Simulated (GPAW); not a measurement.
# A GW run on AlAs (F-43m) in GPAW, with inputs changed

Aim: change inputs of a GW run on AlAs (F-43m) and see what moves.

Calculated with GPAW 26.7.0; PBE and many-body steps on it, plane waves.

## 1. Set-up

It takes space group F-43m (No. 216, cubic). Conventional cell: a = 5.661 Å, b = 5.661 Å, c = 5.661 Å, α = 90.00°, β = 90.00°, γ = 90.00°. Nearest to Al lie 4 As at 2.45 Å. As has 4 Al at 2.45 Å nearest. Farther neighbours are not listed.

Coordinates:

```xyz
2
Lattice="0.0000 2.8304 2.8304 2.8304 0.0000 2.8304 2.8304 2.8304 0.0000" Properties=species:S:1:pos:R:3 pbc="T T T"
Al    0.0000    0.0000    0.0000
As    1.4152    1.4152    1.4152
```

The cell and positions come from the Crystallography Open Database and are kept as given unless a step says otherwise.

## 2. Base

This step: GPAW 26.7.0; G0W0 on PBE, plane waves, PAW.

G0W0 replaces the xc potential by the self-energy, built once from these orbitals. Only a window of levels is corrected, while the sums run over the empty bands that the input names.

File run.py:

```python
import json
import numpy as np
from gpaw.mpi import world
from gpaw.response.g0w0 import G0W0

gw = G0W0('full.gpw',
    filename='gw',
    kpts=[0, 5],
    bands=(2, 6),
    ecut=125,
    nbands=143,
    integrate_gamma='WS',
    mpa={'npoles': 4, 'wrange': [0, 40], 'varpi': 20.0, 'eta0': 0.01, 'eta_rest': 1.0, 'alpha': 1})
gw.calculate()
res = {mode: {k: v for k, v in r.items() if k != 'sigma_eskwn'}
       for mode, r in gw.all_results.items()}

if world.rank == 0:
    with open('result.json', 'w') as f:
        json.dump(res, f, default=lambda x: x.tolist())
```

Launch:

```sh
> mpirun -n 4 gpaw python run.py
```

Numbers of over 12 decimals in the logs are rounded to 6 here.

Output:

```text
Using integrator: PointIntegrator
FrequencyGridDescriptor(from 0.000+0.010j to 40.000+20.000j eV, 8 points)
Nonperiodic BCs:  [False False False]
Using integrator: PointIntegrator
FrequencyGridDescriptor(from 0.000+0.010j to 40.000+20.000j eV, 8 points)
Nonperiodic BCs:  [False False False]
  ___  _ _ _
 |   || | | |
 | | || | | |
 |__ ||_____|
 |___|

BZ k-points: Symmetries present (total): 24

  [... matrices ...]
64 k-points: 4 x 4 x 4 Monkhorst-Pack grid + [1/8,1/8,1/8]
8 k-points in the irreducible part of the Brillouin zone
       k-points in crystal coordinates                weights
   0:     0.00000000    0.00000000    0.00000000          1/64
   1:     0.25000000    0.25000000    0.00000000          6/64
   2:     0.25000000    0.25000000    0.25000000          8/64
   3:     0.50000000    0.25000000   -0.25000000          6/64
   4:     0.50000000    0.25000000    0.25000000         12/64
   5:     0.50000000    0.50000000    0.00000000          3/64
   6:     0.50000000    0.50000000    0.25000000         24/64
   7:     0.50000000    0.50000000    0.50000000          4/64

Distributing spins, k-points and bands (1 x 2 x 4) over 4 processes
Number of blocks: 1

Quasi particle states:
k-points (IBZ indices): [0, 5]
Band range: (2, 6)
  [... matrices ...]
Computational parameters:
Plane wave cut-off: 125 eV
Number of bands: 143
Coulomb cutoff: None
Broadening: 0.1 eV

fxc modes: GW
Kernel: RPA
Using multipole approximation:
  Number of poles: 4
  Energy range: Re(E[-1]) = 1.470 Hartree
  Imaginary range: Im(E[-1]) = 0.735 Hartree
  Imaginary shift: Im(E[1]) = 0.037 Hartree
  Imaginary Origin shift: Im(E[0])= 0.000 Hartree
Summing all q:

Calculating screened Coulomb potential
No Coulomb truncation
FrequencyGridDescriptor(from 0.000+0.010j to 40.000+20.000j eV, 8 points)
Removing empty qpoint cache files...

Calculating chi0 body with:
    Ground state adapter containing:
    Number of spins: 1
    Number of kpoints: 64
    Number of irreducible kpoints: 8
    Number of completely occupied states: 4
    Number of partially occupied states: 4
    Occupied states memory: 0.48828125 M / cpu

    Linear response parametrization:
    q_c: [0.0, 0.0, 0.0]
    Number of frequency points: 8
    Planewave cutoff: 125.0
    Number of bands: 143
    Number of planewaves: 137
    Broadening (eta): 1e-06
    comm.size: 4
    kncomm.size: 4
    blockcomm.size: 1

    Memory estimate of potentially large arrays:
        chi0_wGG: 2.291138 M / cpu
Integrating chi0 body.

Symmetries of q_c:
    Direct symmetries (Uq -> q): 24
    Indirect symmetries (TUq -> q): 24
In total 48 allowed symmetries.

  [... matrices ...]
8 groups of equivalent kpoints. 87.5% reduction.

Integral kind: response function
Integrating chi0 head and wings.

Symmetries of q_c:
    Direct symmetries (Uq -> q): 24
    Indirect symmetries (TUq -> q): 24
In total 48 allowed symmetries.

  [... matrices ...]
8 groups of equivalent kpoints. 87.5% reduction.

Integral kind: response function wings

Calculating chi0 body with:
    Ground state adapter containing:
    Number of spins: 1
    Number of kpoints: 64
    Number of irreducible kpoints: 8
    Number of completely occupied states: 4
    Number of partially occupied states: 4
    Occupied states memory: 0.48828125 M / cpu

    Linear response parametrization:
[... the further q-points ...]

Results:
f:      Occupation numbers
eps:     KS-eigenvalues [eV]
vxc:     KS vxc [eV]
exx:     Exact exchange [eV]
sigma:   Self-energies [eV]
dsigma:  Self-energy derivatives
Z:       Renormalization factors
qp:      QP-energies [eV]

k-point 0 (0): (0.000, 0.000, 0.000)                GW
band       f     eps     vxc     exx   sigma  dsigma       Z      qp
                                                                   GW
   2   1.000   4.309 -13.914 -15.864   1.213  -0.293   0.774   3.740
   3   1.000   4.309 -13.914 -15.864   1.213  -0.293   0.774   3.740
   4   0.000   6.373 -13.840  -9.462  -3.746  -0.275   0.784   6.868
   5   0.000   8.603 -11.190  -6.618  -4.259  -0.299   0.770   8.843

k-point 1 (5): (0.500, 0.500, 0.000)                GW
band       f     eps     vxc     exx   sigma  dsigma       Z      qp
                                                                   GW
   2   1.000   2.136 -12.594 -15.404   1.892  -0.328   0.753   1.445
   3   1.000   2.136 -12.594 -15.404   1.892  -0.328   0.753   1.445
   4   0.000   5.742  -9.089  -5.384  -3.638  -0.262   0.792   5.795
   5   0.000   6.600 -10.238  -6.364  -3.704  -0.267   0.789   6.735
```

Run time: 39 s. Hardware: 4 MPI ranks of Arm Neoverse V2, shared host; peak memory 1.1 GiB.

Numbers from this step:

```yaml
g0w0_gap_on_the_points_computed: 2.055 eV
least_direct_g0w0_gap_on_the_computed_points: 3.129 eV
z_at_the_valence_top: 0.7735
z_at_the_conduction_bottom: 0.7923
starting_gap_on_the_mesh: 1.432 eV
k_of_the_valence_top: 0, 0, 0
k_of_the_conduction_bottom: 0.5, 0.5, 0
```

The gap on the mesh goes from 1.43 eV to 2.06 eV, a correction of +0.62 eV.

## 3. Number of poles

run.py: that of step 2 with these lines changed.

```diff
@@ -12,3 +12,3 @@
     integrate_gamma='WS',
-    mpa={'npoles': 4, 'wrange': [0, 40], 'varpi': 20.0, 'eta0': 0.01, 'eta_rest': 1.0, 'alpha': 1})
+    mpa={'npoles': 2, 'wrange': [0, 30], 'varpi': 20.0, 'eta0': 0.01, 'eta_rest': 1.0, 'alpha': 1})
 gw.calculate()
```

Launch:

```sh
> mpirun -n 4 gpaw python run.py
```

Output:

```text
Using integrator: PointIntegrator
FrequencyGridDescriptor(from 0.000+0.010j to 30.000+20.000j eV, 4 points)
Nonperiodic BCs:  [False False False]
Using integrator: PointIntegrator
FrequencyGridDescriptor(from 0.000+0.010j to 30.000+20.000j eV, 4 points)
Nonperiodic BCs:  [False False False]
  ___  _ _ _
 |   || | | |
 | | || | | |
 |__ ||_____|
 |___|

BZ k-points: Symmetries present (total): 24

  [... matrices ...]
64 k-points: 4 x 4 x 4 Monkhorst-Pack grid + [1/8,1/8,1/8]
8 k-points in the irreducible part of the Brillouin zone
       k-points in crystal coordinates                weights
   0:     0.00000000    0.00000000    0.00000000          1/64
   1:     0.25000000    0.25000000    0.00000000          6/64
   2:     0.25000000    0.25000000    0.25000000          8/64
[...]
6:     0.50000000    0.50000000    0.25000000         24/64
   7:     0.50000000    0.50000000    0.50000000          4/64

Distributing spins, k-points and bands (1 x 2 x 4) over 4 processes
Number of blocks: 1

Quasi particle states:
k-points (IBZ indices): [0, 5]
Band range: (2, 6)
  [... matrices ...]
Computational parameters:
Plane wave cut-off: 125 eV
Number of bands: 143
Coulomb cutoff: None
Broadening: 0.1 eV

fxc modes: GW
Kernel: RPA
Using multipole approximation:
  Number of poles: 2
  Energy range: Re(E[-1]) = 1.102 Hartree
  Imaginary range: Im(E[-1]) = 0.735 Hartree
  Imaginary shift: Im(E[1]) = 0.037 Hartree
  Imaginary Origin shift: Im(E[0])= 0.000 Hartree
Summing all q:

Calculating screened Coulomb potential
No Coulomb truncation
FrequencyGridDescriptor(from 0.000+0.010j to 30.000+20.000j eV, 4 points)
Removing empty qpoint cache files...

Calculating chi0 body with:
    Ground state adapter containing:
    Number of spins: 1
[...]
Number of frequency points: 4
    Planewave cutoff: 125.0
    Number of bands: 143
    Number of planewaves: 137
    Broadening (eta): 1e-06
    comm.size: 4
    kncomm.size: 4
    blockcomm.size: 1

    Memory estimate of potentially large arrays:
        chi0_wGG: 1.145569 M / cpu
Integrating chi0 body.

Symmetries of q_c:
    Direct symmetries (Uq -> q): 24
    Indirect symmetries (TUq -> q): 24
In total 48 allowed symmetries.

  [... matrices ...]
8 groups of equivalent kpoints. 87.5% reduction.

Integral kind: response function
Integrating chi0 head and wings.

Symmetries of q_c:
    Direct symmetries (Uq -> q): 24
    Indirect symmetries (TUq -> q): 24
In total 48 allowed symmetries.

  [... matrices ...]
8 groups of equivalent kpoints. 87.5% reduction.

Integral kind: response function wings

Calculating chi0 body with:
    Ground state adapter containing:
    Number of spins: 1
    Number of kpoints: 64
    Number of irreducible kpoints: 8
    Number of completely occupied states: 4
    Number of partially occupied states: 4
    Occupied states memory: 0.48828125 M / cpu

    Linear response parametrization:
[... the further q-points ...]

Results:
f:      Occupation numbers
eps:     KS-eigenvalues [eV]
vxc:     KS vxc [eV]
exx:     Exact exchange [eV]
sigma:   Self-energies [eV]
dsigma:  Self-energy derivatives
Z:       Renormalization factors
qp:      QP-energies [eV]

k-point 0 (0): (0.000, 0.000, 0.000)                GW
band       f     eps     vxc     exx   sigma  dsigma       Z      qp
                                                                   GW
   2   1.000   4.309 -13.914 -15.864   1.252  -0.285   0.778   3.767
   3   1.000   4.309 -13.914 -15.864   1.252  -0.285   0.778   3.767
   4   0.000   6.373 -13.840  -9.462  -3.735  -0.269   0.788   6.879
[...]
k-point 1 (5): (0.500, 0.500, 0.000)                GW
band       f     eps     vxc     exx   sigma  dsigma       Z      qp
                                                                   GW
[...]
4   0.000   5.742  -9.089  -5.384  -3.640  -0.256   0.796   5.793
   5   0.000   6.600 -10.238  -6.364  -3.702  -0.261   0.793   6.737
```

Elapsed: 25 s, on 4 MPI ranks; peak memory 1 GiB.

Numbers from this step:

```
G0W0 gap on the points computed              : 2.027 eV
least direct G0W0 gap on the computed points : 3.113 eV
Z at the valence top                         : 0.7784
Z at the conduction bottom                   : 0.7964
starting gap on the mesh                     : 1.432 eV
k of the valence top                         : 0, 0, 0
k of the conduction bottom                   : 0.5, 0.5, 0
```

Against G0W0 in GPAW (4×4×4 mesh, 143 bands, screening to 125 eV, multipole), the gap moves by −0.029 eV.

## 4. Side by side

Times are wall times on 4 MPI ranks of Arm Neoverse V2, shared host, good to a factor of about two.

```tsv
run	mesh	bands	screening cutoff (eV)	DFT gap (eV)	gap on the mesh (eV)	direct (eV)	time
base	4×4×4	143	125	1.432	2.055	3.129	39 s
number of poles	4×4×4	143	125	1.432	2.027	3.113	25 s
```

## 5. Summary of results

| Item | Value |
| --- | --- |
| base | 2.055 eV |
| number of poles | 2.027 eV |
| known limits | not at the basis limit; no spin-orbit coupling; coarse k mesh |

Number of poles: −0.029 eV against base. Bands and cutoff are finite, so the gap is not at the basis limit. The miss can reach some tenths of an eV and take either sign; the mesh is an error of its own. These stock PAW sets were not made for GW; the filled d or f shell of As lies in the frozen core, which bears on start and correction. In the G0W0 runs levels were corrected at 2 k points alone, so a gap called «on the mesh» is the least over those, and an edge elsewhere would be missed. The 4×4×4 mesh is coarse for this cell, which bears on the long-range parts of exchange and screening. The many-body steps are scalar-relativistic: spin-orbit coupling is not in them.

[Paths, hosts, dates, memory and timing lines, banners, echoed tables and standing remarks are left out of the program output.]

[Logs are printed without paths, hosts, clocks, repeated set-up lines and the standing remarks that a program may print on its own settings, such as how far it seeks lower states.]

[Runs of the session that timed out or met a known fault of the program may be left out.]

[Hosts, paths, dates, database ids (printed as entryN), source tags and the programs' standing remarks are cut or masked in the printed files.]
